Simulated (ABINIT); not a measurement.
CsI (Pm-3m), treated twice.

```xyz
2
Lattice="4.5667 0.0000 0.0000 0.0000 4.5667 0.0000 0.0000 0.0000 4.5667" Properties=species:S:1:pos:R:3 pbc="T T T"
Cs    0.0000    0.0000    0.0000
I     2.2833    2.2833    2.2833
```

The cell and positions come from the Crystallography Open Database and are kept as given unless a step says otherwise. Spin-orbit coupling is left out unless a run names it.

The first (ABINIT, G0W0 on LDA, norm-conserving files, 2×2×2 mesh, 71 bands, screening to 106.1 eV, Godby-Needs plasmon pole) moved the gap on the mesh from 3.52 eV to 5.32 eV.

What gap does the second give (ABINIT, evGW on LDA, norm-conserving files, 2×2×2 mesh, 71 bands, screening to 106.1 eV, Godby-Needs plasmon pole, carried to self-consistency)?

6.08 eV, that is +0.75 eV from the first. Updating W too weakens the screening and widens the gap further.

The 2×2×2 mesh is coarse for this cell, which bears on the long-range parts of exchange and screening.

In the updated screening the q = 0 part is built from Kohn-Sham bands under a rigid shift, the other q from the quasiparticle levels.

Wall times in the study that this comes from, which may hold more runs than are used here (ABINIT, LDA, CsI, 2 atoms, cutoff 31 Ha), all on 4 MPI ranks of Arm Neoverse N1, shared host:

| run | k-mesh | bands | screening cutoff | frequencies | runs | wall time |
| --- | --- | --- | --- | --- | --- | --- |
| SCF | 4×4×4 | – | – | – | 1 | 16 s |
| states at fixed density | 2×2×2 | 77 | – | – | 1 | 25 s |
| screening | 2×2×2 | 71 | 3.9 Ha | plasmon pole | 1 | 8 s |
| G0W0 self-energy | 2×2×2 | 71 | 3.9 Ha | plasmon pole | 1 | 9.7 s |
| screening, one cycle | 2×2×2 | 71 | 3.9 Ha | plasmon pole | 5 | 5.6 to 6.3 s each |
| evGW self-energy, one cycle | 2×2×2 | 71 | 3.9 Ha | plasmon pole | 3 | 34 s each |

Each time is that of one step. Some steps read the files of earlier runs, which need not all be listed here.

[Paths, hosts, dates, memory and timing lines, banners, echoed tables and standing remarks are left out of the program output.]

[Logs are printed without paths, hosts, clocks, repeated set-up lines and the standing remarks that a program may print on its own settings, such as how far it seeks lower states.]

[Runs of the session that timed out or met a known fault of the program may be left out.]

[Hosts, paths, dates, database ids (printed as entryN), source tags and the programs' standing remarks are cut or masked in the printed files.]

[G0W0 gaps are taken among the corrected bands and points alone; a level outside them can change the order at an edge.]

[Where the unnamed code stands beside ABINIT at settings called matched, ABINIT's density can come from a denser mesh and the files from another edition; pairs whose starting gaps differed by over 0.03 eV were left out, so agreement reads better than it is.]
